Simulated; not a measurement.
# Magnetic state of EuAl2Ge2 from several starts

Does EuAl2Ge2 prefer parallel or opposed moments?

Main program and level: unnamed code; LDA with U = 6 eV on Eu f; plane-wave spin-polarised DFT, collinear, default PAW files, self-consistent single point.

**What experiment says.**

“Anisotropic magnetism and electronic structure of trigonal EuAl2Ge2 single crystals” (2023, arxiv:2301.09613) reports for EuAl2Ge2, trigonal CaAl2Si2-type, by isothermal magnetization (flux-grown single crystal, 2 K): moment (saturation moment per Eu) 7 ± 0.5 μB [field-saturated moment from magnetization, not the zero-field ordered moment].

Most raw output is cut from this account.

## 1. Starting point

Symmetry: P-3m1, No. 164, trigonal system. Conventional cell: a = 4.214 Å, b = 4.214 Å, c = 7.320 Å, α = 90.00°, β = 90.00°, γ = 120.00°. Nearest to Eu lie 6 Ge at 3.13 Å. Nearest to Al lie 4 Ge at 2.53 to 2.71 Å. Nearest to Ge lie 4 Al at 2.53 to 2.71 Å and 3 Eu at 3.13 Å. Farther neighbours are not listed.

## 2. Order 1, typed as ferro +

The first start has every moment pointing the same way.

input.yaml

```yaml
crystal:
  lattice:
    - [4.214, 0.0, 0.0]
    - [-2.107, 3.6494310515, 0.0]
    - [0.0, 0.0, 7.32]
  atoms:
    - { symbol: Eu, position: [0.0, 0.0, 0.0], spin: 7.0 }
    - { symbol: Al, position: [0.3333333333, 0.6666666667, 0.6383] }
    - { symbol: Al, position: [0.6666666667, 0.3333333333, 0.3617] }
    - { symbol: Ge, position: [0.3333333333, 0.6666666667, 0.2684] }
    - { symbol: Ge, position: [0.6666666667, 0.3333333333, 0.7316] }
magnetization:
  spin_polarized: true
kpoints:
  mp_grid: { grid: [12, 12, 6] }
hamiltonian:
  xc: lda
  hubbard:
    sites: [{ species: Eu, l: f, u_eff: 6.0 }]
    projectors: ortho-atomic
scf:
  occupations: { method: fermi_dirac, width: 0.1 }
  lower_state_search: "off"
checkpoint:
  write: ground.run
  compress: false
  write_wavefunctions: false
  write_every: 100000
```

Started as:

```bash
$ dft run input.yaml --threads 4 --pin off --max-ram 8192MiB --backend cpu --events-out ev --progress --plain --runs-dir out
```

Wall time 18 s (4 threads of Arm Neoverse V2, shared host); peak memory 0.96 GiB.

Site moment by atom:

```csv
atom,site moment (μB)
Eu1,6.90
Al2,-0.01
Al3,-0.01
Ge4,-0.02
Ge5,-0.02
```

The run ends ferromagnetic, with moments up to 6.90 μB.

## 3. Order 2, typed as antiferro q=(0,1/2,0) +−

Wavevectors q are in fractions of the reciprocal vectors of the first cell as typed.

Now an order with opposed moments, at the same cutoff and smearing.

The cell is doubled to 10 atoms to hold this order.

input.yaml, the sections that differ from step 2:

```yaml
crystal:
  lattice:
    - [4.214, 0.0, 0.0]
    - [-4.214, 7.298862103, 0.0]
    - [0.0, 0.0, 7.32]
  atoms:
    - { symbol: Eu, position: [0.0, 0.0, 0.0], spin: 7.0 }
    - { symbol: Eu, position: [0.0, 0.5, 0.0], spin: -7.0 }
    - { symbol: Al, position: [0.3333333333, 0.3333333334, 0.6383] }
    - { symbol: Al, position: [0.3333333333, 0.8333333333, 0.6383] }
    - { symbol: Al, position: [0.6666666667, 0.1666666666, 0.3617] }
    - { symbol: Al, position: [0.6666666667, 0.6666666666, 0.3617] }
    - { symbol: Ge, position: [0.3333333333, 0.3333333334, 0.2684] }
    - { symbol: Ge, position: [0.3333333333, 0.8333333333, 0.2684] }
    - { symbol: Ge, position: [0.6666666667, 0.1666666666, 0.7316] }
    - { symbol: Ge, position: [0.6666666667, 0.6666666666, 0.7316] }
kpoints:
  mp_grid: { grid: [12, 6, 6] }
# magnetization, hamiltonian, scf, checkpoint: as in step 2
```

Wall time 93 s (4 threads); peak memory 3.5 GiB.

Site moment by atom:

```
atom  site moment (μB)
 Eu1              6.90
 Eu2             -6.90
 Al3              0.00
 Al4              0.00
 Al5              0.00
 Al6              0.00
 Ge7              0.00
 Ge8              0.00
 Ge9              0.00
Ge10              0.00
```

The run ends antiferromagnetic, with moments up to 6.90 μB, 0.436 meV an atom above the first run in free energy.

## 4. The states side by side

Lowest of the starts tried; no proof of the ground state. Ranking, by row:

```
             typed order        final state  order kept  energy over the lowest (meV an atom)  energy (meV a magnetic atom)  largest moment (μB)  net moment (μB a cell)  atoms
                 ferro +      ferromagnetic         yes                                     0                             0                6.897                   7.013      5
antiferro q=(0,1/2,0) +-  antiferromagnetic         yes                                 0.436                         2.179                6.899                       0     10
```

## 5. Summary of results

```
lowest state found                : ferromagnetic (typed ferro +)
largest site moment in that state : 6.90 μB
net moment a cell in that state   : 7.01 μB
next state                        : antiferromagnetic, 2.18 meV a magnetic atom higher
```

What this shows: Of the runs that finished, the ferromagnetic state from the start «ferro +» lies lowest, with moments up to 6.90 μB, 2.2 meV a magnetic atom below the next, an antiferromagnetic state. The moments on Eu change by no more than 1 % between the orders, so they keep their size. A coupling run on the lowest state with moments reads a negative rotation (-2.5 meV a cell at q = (0.00, 0.00, -0.50) of its cell, a point of a coarse mesh), so another order, collinear or not, may lie lower; for orders in the ranking the self-consistent energies outweigh this reading.

What this leaves open: Only free energies at a smearing of 0.1 eV are compared; with states at the Fermi level the differences shift at zero width. Only 2 distinct end states were reached, which is no proof of the ground state: further patterns and wavevectors are not in the ranking. Computed site moments are spin alone, and a bulk measurement is set against the net moment of the parallel state; measured ones hold the orbital part as well. The cell is a database entry; whether it is the phase that this substance takes at low temperature was not checked, so the results belong to this structure alone. The program's own search for lower states was off in the run that this rests on. The 4f shell is half filled, so it carries no orbital moment to first order.

Calculation against experiment:

| quantity | measured | LDA with U = 6 eV on Eu f |
| --- | --- | --- |
| moment (net of the parallel state, a Eu) (μB) | 7 | 7.01 (+0.2 %) |

Measured values from arxiv:2301.09613 (2023).

**Verdict.** The moment is off by +0.2 %. No cell relaxation is part of this session.

[Logs and program files are shortened in this print: banners, set-up blocks, solver, clock and traceback lines can be left out without a mark of their own.]

[Logs are printed without paths, hosts, clocks, repeated set-up lines and the standing remarks that a program may print on its own settings, such as how far it seeks lower states.]

[Hosts, paths, dates, database ids (printed as entryN), source tags and the programs' standing remarks are cut or masked in the printed files.]

[Where a cell is said to come from a database of computed structures, the database is the Materials Project.]
